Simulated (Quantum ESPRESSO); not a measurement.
# Moments of EuAl2Si2 from a parallel start

Wanted: the size of the moments of EuAl2Si2 in the parallel state.

Program: Quantum ESPRESSO 7.5. Level of theory: PBE with U = 6 eV on Eu f (atomic projectors); plane waves with SSSP 1.3 efficiency PBE potentials, no spin-orbit coupling. Results are calculated unless marked as measured.

Report form: the programs' logs are mostly left out.

## Step 1: The structure

Symmetry: P-3m1, No. 164, trigonal system. The conventional cell has a = 4.181 Å, b = 4.181 Å, c = 7.259 Å, α = 90.00°, β = 90.00°, γ = 120.00°. Eu has 6 Si at 3.07 Å nearest. Nearest to Al lie 4 Si at 2.54 to 2.67 Å. Nearest to Si lie 4 Al at 2.54 to 2.67 Å and 3 Eu at 3.07 Å. Farther neighbours are not listed.

The cell comes from the Crystallography Open Database.

## Step 2: Run 1, typed as ferro +

The signs are those of the starting moments on the seeded atoms, the atoms that are given a moment.

Contents of pw.in:

```
&CONTROL
  calculation = 'scf'
  prefix = 'pwscf'
  outdir = './tmp'
  pseudo_dir = './pseudo'
  disk_io = 'nowf'
/
&SYSTEM
  ibrav = 0
  celldm(1) = 8
  nat = 5
  ntyp = 3
  ecutwfc = 50
  ecutrho = 400
  nbnd = 28
  occupations = 'smearing'
  smearing = 'fd'
  degauss = 0.00367493
  nspin = 2
  starting_magnetization(1) = 0.4118
  starting_magnetization(2) = 0
  starting_magnetization(3) = 0
/
&ELECTRONS
  conv_thr = 1d-08
  electron_maxstep = 150
  mixing_beta = 0.3
/
ATOMIC_SPECIES
Eu    151.9640 Eu.paw.z_17.atompaw.wentzcovitch.v1.2.upf
Al     26.9815 Al.pbe-n-kjpaw_psl.1.0.0.UPF
Si     28.0850 Si.pbe-n-rrkjus_psl.1.0.0.UPF
CELL_PARAMETERS alat
   0.9876181158825    0.0000000000000    0.0000000000000
  -0.4938090579413    0.8553023775866    0.0000000000000
   0.0000000000000    0.0000000000000    1.7146902423323
ATOMIC_POSITIONS crystal
Eu      0.0000000000    0.0000000000    0.0000000000
Al      0.3333333333    0.6666666667    0.6298000000
Al      0.6666666667    0.3333333333    0.3702000000
Si      0.3333333333    0.6666666667    0.2617000000
Si      0.6666666667    0.3333333333    0.7383000000
K_POINTS automatic
8 8 4 0 0 0
HUBBARD {atomic}
U Eu-4f 6.0000
```

Command:

```sh
OMP_NUM_THREADS=1 mpirun -n 4 pw.x -nk 4 -in pw.in > pw.out
```

It took 4 min on 4 MPI ranks of Arm Neoverse N1, shared host; peak memory 1.5 GiB.

Spin moment in the atom's sphere by atom:

```
atom  spin moment in the atom's sphere (μB)
 Eu1                                   6.85
 Al2                                  -0.01
 Al3                                  -0.01
 Si4                                  -0.03
 Si5                                  -0.03
```

Numbers from this step:

```
smearing term TS       : 0.008125 eV
magnetization          : 7.01 μB
absolute magnetization : 7.241 μB
final state            : ferromagnetic
```

## Step 3: Run 2 (no spin polarisation)

pw.in, as its differences from that of step 2:

```diff
@@ -14,3 +14,3 @@
   ecutrho = 400
-  nbnd = 28
+  nbnd = 24
   occupations = 'smearing'
@@ -18,6 +18,2 @@
   degauss = 0.00367493
-  nspin = 2
-  starting_magnetization(1) = 0.4118
-  starting_magnetization(2) = 0
-  starting_magnetization(3) = 0
 /
```

Wall time 6.9 min (4 MPI ranks); peak memory 1.4 GiB; 27 min of CPU time.

Read from the output:

| Item | Value |
| --- | --- |
| smearing term TS | 0.1037 eV |
| final state | non-magnetic (no spin polarisation) |

## Step 4: What a mistake does

One input was spoiled on purpose, to see how the program answers.

pw.in, as its differences from that of step 3:

```diff
@@ -9,3 +9,2 @@
   ibrav = 0
-  celldm(1) = 8
   nat = 5
@@ -14,3 +13,3 @@
   ecutrho = 400
-  nbnd = 24
+  nbnd = 28
   occupations = 'smearing'
@@ -18,2 +17,7 @@
   degauss = 0.00367493
+  nspin = 2
+  lspinorb = .true.
+  starting_magnetization(1) = 0.4118
+  starting_magnetization(2) = 0
+  starting_magnetization(3) = 0
 /
@@ -21,3 +25,3 @@
   conv_thr = 1d-08
-  electron_maxstep = 150
+  electron_maxstep = 75
   mixing_beta = 0.3
@@ -28,6 +32,6 @@
 Si     28.0850 Si.pbe-n-rrkjus_psl.1.0.0.UPF
-CELL_PARAMETERS alat
-   0.9876181158825    0.0000000000000    0.0000000000000
-  -0.4938090579413    0.8553023775866    0.0000000000000
-   0.0000000000000    0.0000000000000    1.7146902423323
+CELL_PARAMETERS angstrom
+   4.1810000000    0.0000000000    0.0000000000
+  -2.0905000000    3.6208522132    0.0000000000
+   0.0000000000    0.0000000000    7.2590000000
 ATOMIC_POSITIONS crystal
```

Run time: 1.1 s. Hardware: 4 MPI ranks; peak memory 0.05 GiB.

The input was rejected at the start.

The program's message: “setup (1): spin orbit requires a non collinear calculation”

The fault put into the input: spin-orbit coupling without noncolin.

## Step 5: Ranking

An order is kept where moments of 0.15 μB or more survive with the typed signs; meshes match where a doubled cell samples the same k points as the first cell.

Orders:

```
               start    final state  typed order kept  energy over the lowest (meV a seeded atom)  largest site moment (μB)  net moment (μB a cell of the first run)  mesh matched  CPU time (s)
             ferro +  ferromagnetic               yes                                           0                     6.854                                     7.01           yes         965.2
no spin polarisation   non-magnetic                 -                                        9796                         0                                        0           yes          1644
```

## Step 6: Occupations of the corrected shells in the lowest state

Occupations of the Hubbard shells:

```
block  type  shell  spin  electrons                         occupation numbers
    1    Eu     4f    up        6.9  0.980 0.980 0.984 0.988 0.988 0.990 0.990
    1    Eu     4f  down      0.012  0.000 0.001 0.001 0.001 0.002 0.003 0.003
```

## Step 7: Outcome

```yaml
state_found: ferromagnetic (from ferro +)
largest_site_moment: 6.85 μB
state_without_moments_under_the_same_u: 9796 meV a seeded atom higher
```

In words: Under a U the spinless run pays the Hubbard penalty of a partly filled shell, so its energy overstates what forming the moments gains. No opposed start was run, so this says nothing of the order that the crystal takes. The 4f shell is half filled, so the spin-only picture is fair. In another run degenerate orbitals of a corrected shell are partly filled, so under the U its energy may be too high.

[Logs and program files are shortened in this print: banners, set-up blocks, solver, clock and traceback lines can be left out without a mark of their own.]

[Logs are printed without paths, hosts, clocks, repeated set-up lines and the standing remarks that a program may print on its own settings, such as how far it seeks lower states.]

[Hosts, paths, dates, database ids (printed as entryN), source tags and the programs' standing remarks are cut or masked in the printed files.]

[Where a cell is said to come from a database of computed structures, the database is the Materials Project.]
